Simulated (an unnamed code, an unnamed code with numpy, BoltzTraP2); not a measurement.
**AgI: deformation potentials from strained cells**

What does a small strain do to the gap and valleys of AgI? The cell was relaxed beforehand at this level; its volume lies 12.7 % under that of the starting entry.

Main program and level: unnamed code; DFT LDA, scalar-relativistic, plane waves, PAW.

Report form: the programs' logs are mostly left out.

### Step 1. Starting point

Symmetry: I-4m2, No. 119, tetragonal system. The conventional cell has a = 4.491 Å, b = 4.491 Å, c = 6.343 Å, α = 90.00°, β = 90.00°, γ = 90.00°. Nearest to Ag lie 4 I at 2.75 Å. Nearest to I lie 4 Ag at 2.75 Å. Farther neighbours and most contacts between anions are not listed.

Structure file:

```cif
data_structure
_symmetry_space_group_name_H-M 'I-4m2'
_symmetry_Int_Tables_number 119
_cell_length_a 4.4906
_cell_length_b 4.4906
_cell_length_c 6.3433
_cell_angle_alpha 90.000
_cell_angle_beta 90.000
_cell_angle_gamma 90.000
_cell_volume 127.92
loop_
_atom_site_label
_atom_site_type_symbol
_atom_site_symmetry_multiplicity
_atom_site_Wyckoff_symbol
_atom_site_fract_x
_atom_site_fract_y
_atom_site_fract_z
_atom_site_occupancy
Ag1 Ag 2 d 0.50000 0.00000 0.25000 1
I1 I 2 a 0.00000 0.00000 0.00000 1
```

### Step 2. Tighter thresholds

The runs that follow take small differences, which need a base closer to rest than an ordinary relaxation gives.

Input file input.yaml:

```yaml
crystal:
  lattice:
    - [-2.2453025897, 2.2453025897, 3.1716346737]
    - [2.2453025897, -2.2453025897, 3.1716346737]
    - [2.2453025897, 2.2453025897, -3.1716346737]
  atoms:
    - { symbol: Ag, position: [0.25, 0.75, 0.5] }
    - { symbol: I, position: [0.0, 0.0, 0.0] }
kpoints:
  mp_grid: { grid: [8, 8, 8] }
hamiltonian:
  xc: lda
scf:
  occupations: { method: fixed }
output:
  forces: true
  stress: true
  eigenvalues: true
relax:
  adjacent_minimum: "off"
  f_tol: 0.001
  max_steps: 60
  cell: { stress_tol: 0.01 }
```

Launch:

```sh
dft run input.yaml --threads 2 --pin off --max-ram 5120MiB --backend cpu --events-out ev --progress --plain --runs-dir out
```

Elapsed: 8.4 s, on 2 threads of Arm Neoverse V2, shared host; peak memory 0.39 GiB.

Little changed from the start: no atom moved by 0.005 Å and no cell edge by 0.1 %.

This step gave:

* free energy: -14814.3090 eV
* pressure: -0.003192 GPa
* energy per atom: -7407.1545 eV
* volume per atom: 31.98 Å³
* VBM k: 0, 0, 0
* CBM k: 0, 0, 0
* gap on the ground-state mesh: 1.056 eV
* direct gap on the ground-state mesh: 1.056 eV

### Step 3. Effective masses

Central differences along 13 directions give the curvature at each extremum. Two step lengths are used, which the caption names.

input.yaml, the sections that differ from step 2:

```yaml
scf:
  occupations: { method: gaussian, width: 0.01 }
  n_extra_bands: 8
output:
  eigenvalues: true
  eigenstates:
    kpoints:
      - [0.0, 0.0, 0.0]
      - [-0.002858808, 0.002858808, 0.002858808]
      - [0.002858808, -0.002858808, 0.002858808]
      - [0.004038251, 0.004038251, -0.004038251]
      - [0.0, 0.0, 0.004042965]
      - [-0.004042965, 0.004042965, 0.0]
      - [0.000833992, 0.004876957, -0.000833992]
      - [-0.004876957, -0.000833992, 0.004876957]
      [... 98 more points cut here ...]
checkpoint:
  read: start.run
  write: ck
  compress: false
  write_wavefunctions: false
  write_every: 100000
# crystal, kpoints, hamiltonian: as in step 2
# relax: removed
```

Wall time 9.5 s (2 threads); peak memory 0.38 GiB.

Numbers from this step:

```yaml
gap: 1.056 eV
least_direct_gap_at_the_extrema: 1.056 eV
```

Principal masses from central differences at 0.008 and 0.03 1/Å; none where several bands meet, where no mass tensor could be fitted or where the gap at the point is too small for a parabola; none for the valence maximum, since another band lies close below it and the curvature changes within a few kT or between the two step lengths. Band extrema:

```tsv
band	point	k1	k2	k3	valleys in the zone	degeneracy	E - E_VBM (eV)	direct gap there (eV)	m1 (m_e)	m2 (m_e)	m3 (m_e)	DOS mass of one valley (m_e)	conductivity mass (m_e)	non-parabolicity (1/eV)
conduction	Γ	0	0	0	1	1	1.056	1.056	0.133	0.133	0.133	0.133	0.133	-
valence	Γ	0	0	0	1	1	0	1.056	-	-	-	-	-	-
```

The refined gap is 1.056 eV, within a few meV of the value on the ground-state mesh. Spin–orbit coupling is left out, and with these heavy atoms it can move the edges and change the masses.

### Step 4. Strained cell: uniform, +0.5 %

Uniform scaling of the cell gives the volume potentials and the stiffness against it.

The cell differs from the one that the last finished run ended in (a 4.488 → 4.510 Å, b 4.488 → 4.510 Å, c 4.488 → 4.510 Å).

Input file input.yaml:

```yaml
crystal:
  lattice:
    - [-2.2565291026, 2.2565291026, 3.1874928471]
    - [2.2565291026, -2.2565291026, 3.1874928471]
    - [2.2565291026, 2.2565291026, -3.1874928471]
  atoms:
    - { symbol: Ag, position: [0.25, 0.75, 0.5] }
    - { symbol: I, position: [0.0, 0.0, 0.0] }
kpoints:
  mp_grid: { grid: [8, 8, 8] }
hamiltonian:
  xc: lda
scf:
  occupations: { method: gaussian, width: 0.01 }
  n_extra_bands: 6
output:
  forces: true
  stress: true
  eigenvalues: true
  eigenstates: { kpoints: [[0.0, 0.0, 0.0], [0.0, 0.0, 0.0]] }
  write_potential: true
  volumetric_format: npy
```

Run time: 5 s. Hardware: 2 threads; peak memory 0.39 GiB; 9.8 s of CPU time.

From the run's Fermi level; bands 1 to 18 are filled. Levels at the listed points:

```tsv
k1	k2	k3	band 16 (eV)	band 17 (eV)	band 18 (eV)	band 19 (eV)	band 20 (eV)	band 21 (eV)
0	0	0	-0.5297	-0.5297	-0.5274	0.5274	5.037	5.037
0	0	0	-0.5297	-0.5297	-0.5274	0.5274	5.037	5.037
```

The pressure is -0.60 GPa.

The run ends at a pressure of -0.60 GPa.

### Step 5. Strained cell: uniform, -0.5 %

The opposite sign, so that central differences cancel the even orders.

The cell differs from the one that the last finished run ended in (a 4.510 → 4.466 Å, b 4.510 → 4.466 Å, c 4.510 → 4.466 Å).

input.yaml, the sections that differ from step 4:

```yaml
crystal:
  lattice:
    - [-2.2340760768, 2.2340760768, 3.1557765003]
    - [2.2340760768, -2.2340760768, 3.1557765003]
    - [2.2340760768, 2.2340760768, -3.1557765003]
  atoms:
    - { symbol: Ag, position: [0.25, 0.75, 0.5] }
    - { symbol: I, position: [0.0, 0.0, 0.0] }
# kpoints, hamiltonian, scf, output: as in step 4
```

Wall time 5.5 s (2 threads); peak memory 0.39 GiB.

From the run's Fermi level; bands 1 to 18 are filled. Levels at the listed points:

```tsv
k1	k2	k3	band 16 (eV)	band 17 (eV)	band 18 (eV)	band 19 (eV)	band 20 (eV)	band 21 (eV)
0	0	0	-0.5312	-0.5312	-0.5288	0.5288	4.981	4.981
0	0	0	-0.5312	-0.5312	-0.5288	0.5288	4.981	4.981
```

The pressure is 0.64 GPa.

The run ends at a pressure of 0.64 GPa.

### Step 6. Strained cell: along x, +0.5 %

A stretch along x gives the potentials and stresses for that axis.

The cell differs from the one that the last finished run ended in (a 4.466 → 4.494 Å, b 4.466 → 4.494 Å, c 4.466 → 4.494 Å, α 120.0 → 119.7°).

input.yaml, the sections that differ from step 5:

```yaml
crystal:
  lattice:
    - [-2.2565291026, 2.2453025897, 3.1716346737]
    - [2.2565291026, -2.2453025897, 3.1716346737]
    - [2.2565291026, 2.2453025897, -3.1716346737]
  atoms:
    - { symbol: Ag, position: [0.25, 0.75, 0.5] }
    - { symbol: I, position: [0.0, 0.0, 0.0] }
relax:
  adjacent_minimum: "off"
  f_tol: 0.002
  max_steps: 30
# kpoints, hamiltonian, scf, output: as in step 5
```

It took 19 s on 2 threads; peak memory 0.45 GiB.

No atom moved by 0.005 Å in the relaxation.

From the run's Fermi level; bands 1 to 18 are filled. Levels at the listed points:

```tsv
k1	k2	k3	band 16 (eV)	band 17 (eV)	band 18 (eV)	band 19 (eV)	band 20 (eV)	band 21 (eV)
0	0	0	-0.5361	-0.5308	-0.5262	0.5262	4.989	5.022
0	0	0	-0.5361	-0.5308	-0.5262	0.5262	4.989	5.022
```

### Step 7. Strained cell: along x, -0.5 %

The same strain reversed: the difference of the two runs gives the linear term.

The cell differs from the one that the last finished run ended in (a 4.494 → 4.482 Å, b 4.494 → 4.482 Å, c 4.494 → 4.482 Å, α 119.7 → 120.2°, γ 90.2 → 89.9°).

input.yaml, the sections that differ from step 6:

```yaml
crystal:
  lattice:
    - [-2.2340760768, 2.2453025897, 3.1716346737]
    - [2.2340760768, -2.2453025897, 3.1716346737]
    - [2.2340760768, 2.2453025897, -3.1716346737]
  atoms:
    - { symbol: Ag, position: [0.25, 0.75, 0.5] }
    - { symbol: I, position: [0.0, 0.0, 0.0] }
# kpoints, hamiltonian, scf, output, relax: as in step 6
```

Run time: 19 s. Hardware: 2 threads; peak memory 0.45 GiB.

No atom moved by 0.005 Å in the relaxation.

From the run's Fermi level; bands 1 to 18 are filled. Levels at the listed points:

```tsv
k1	k2	k3	band 16 (eV)	band 17 (eV)	band 18 (eV)	band 19 (eV)	band 20 (eV)	band 21 (eV)
0	0	0	-0.5325	-0.532	-0.5275	0.5275	4.973	4.999
0	0	0	-0.5325	-0.532	-0.5275	0.5275	4.973	4.999
```

### Step 8. Strained cell: along z, +0.5 %

A stretch along z gives the potentials and stresses for that axis.

The cell differs from the one that the last finished run ended in (a 4.482 → 4.499 Å, b 4.482 → 4.499 Å, c 4.482 → 4.499 Å, β 119.9 → 120.1°).

input.yaml, the sections that differ from step 7:

```yaml
crystal:
  lattice:
    - [-2.2453025897, 2.2453025897, 3.1874928471]
    - [2.2453025897, -2.2453025897, 3.1874928471]
    - [2.2453025897, 2.2453025897, -3.1874928471]
  atoms:
    - { symbol: Ag, position: [0.25, 0.75, 0.5] }
    - { symbol: I, position: [0.0, 0.0, 0.0] }
# kpoints, hamiltonian, scf, output: as in step 7
# relax: removed
```

It took 5 s on 2 threads; peak memory 0.39 GiB; 9.7 s of CPU time.

From the run's Fermi level; bands 1 to 18 are filled. Levels at the listed points:

```tsv
k1	k2	k3	band 16 (eV)	band 17 (eV)	band 18 (eV)	band 19 (eV)	band 20 (eV)	band 21 (eV)
0	0	0	-0.5351	-0.5273	-0.5273	0.5272	5.015	5.021
0	0	0	-0.5351	-0.5273	-0.5273	0.5272	5.015	5.021
```

At this level the gap is 1.05 eV on the k-mesh of the self-consistent run, which can miss the band edges.

### Step 9. Strained cell: along z, -0.5 %

The cell differs from the one that the last finished run ended in (a 4.499 → 4.477 Å, b 4.499 → 4.477 Å, c 4.499 → 4.477 Å, α 120.1 → 119.8°, β 120.1 → 119.8°, γ 89.8 → 90.4°).

input.yaml, the sections that differ from step 8:

```yaml
crystal:
  lattice:
    - [-2.2453025897, 2.2453025897, 3.1557765003]
    - [2.2453025897, -2.2453025897, 3.1557765003]
    - [2.2453025897, 2.2453025897, -3.1557765003]
  atoms:
    - { symbol: Ag, position: [0.25, 0.75, 0.5] }
    - { symbol: I, position: [0.0, 0.0, 0.0] }
# kpoints, hamiltonian, scf, output: as in step 8
```

Elapsed: 5 s, on 2 threads; peak memory 0.38 GiB.

From the run's Fermi level; bands 1 to 18 are filled. Levels at the listed points:

```tsv
k1	k2	k3	band 16 (eV)	band 17 (eV)	band 18 (eV)	band 19 (eV)	band 20 (eV)	band 21 (eV)
0	0	0	-0.5374	-0.5374	-0.5249	0.5249	4.995	4.995
0	0	0	-0.5374	-0.5374	-0.5249	0.5249	4.995	4.995
```

The run ends at a pressure of 0.21 GPa.

### Step 10. Deformation potentials

Levels of different cells share no zero. Differences between bands need none; single edges are taken against the potential at the nuclei and a deep semicore band.

This step: DFT LDA, scalar-relativistic, plane waves, PAW (unnamed code with numpy post-processing).

This step gave:

```
modulus for uniform scaling (Voigt)     : 41.4 GPa
conduction volume potential             : -4.759 eV, from the deepest semicore band
valence volume potential                : -4.663 eV, from the deepest semicore band
longitudinal constants                  : 53.5, 53.5, 46.3 GPa, along x, y and z of the run's Cartesian frame, ions relaxed
bulk modulus                            : 41.4 GPa
volume deformation potential of the gap : -0.096 eV, dE_gap/dlnV
pressure coefficient of the gap         : 2.3 meV/GPa
```

Central differences at +-0.005; hydro per unit volume strain; mean over a degenerate set; potential at the nuclei: smooth potential under a Gaussian of 0.2 Å, mean over atoms; neither reference gives absolute potentials; axial rows are left out, since a level close to the edge can cross it under strain. Deformation, by row:

```tsv
strain	band	point	kx (Å⁻¹)	ky (Å⁻¹)	kz (Å⁻¹)	dE/d(strain), from the electrostatic potential at the nuclei (eV)	the same from the deepest semicore band (eV)	lowest branch less the mean (eV)	highest branch less the mean (eV)
hydro	conduction	Γ	0	0	0	-4.202	-4.759	-	-
hydro	valence	Γ	0	0	0	-4.106	-4.663	-	-
```

One per cent more volume, by uniform scaling, moves the gap of 1.06 eV by -1 meV.

### Step 11. Summary of results

```json
{
 "modulus for uniform scaling (Voigt)": "41.4 GPa",
 "conduction volume potential": "-4.759 eV, from the deepest semicore band",
 "valence volume potential": "-4.663 eV, from the deepest semicore band",
 "longitudinal constants": "53.5, 53.5, 46.3 GPa, along x, y and z of the run's Cartesian frame, ions relaxed",
 "bulk modulus": "41.4 GPa",
 "volume deformation potential of the gap": "-0.096 eV, dE_gap/dlnV",
 "pressure coefficient of the gap": "2.3 meV/GPa"
}
```

**Reading.** The gap changes by -0.10 eV per unit of uniform volume strain, and by 2 meV per GPa of hydrostatic pressure. The gap hardly moves with uniform scaling of the cell. Differences between bands need no reference. Shifts of a single edge depend on the reference, and neither one used here is absolute. Spin–orbit coupling is left out, which can shift and split bands of the heavier elements.

[Launcher and loader lines and one remark on files are left out of these logs.]

[Logs are printed without paths, hosts, clocks, repeated set-up lines and the standing remarks that a program may print on its own settings, such as how far it seeks lower states.]

[Hosts, paths, dates, database ids (printed as entryN), source tags and the programs' standing remarks are cut or masked in the printed files.]
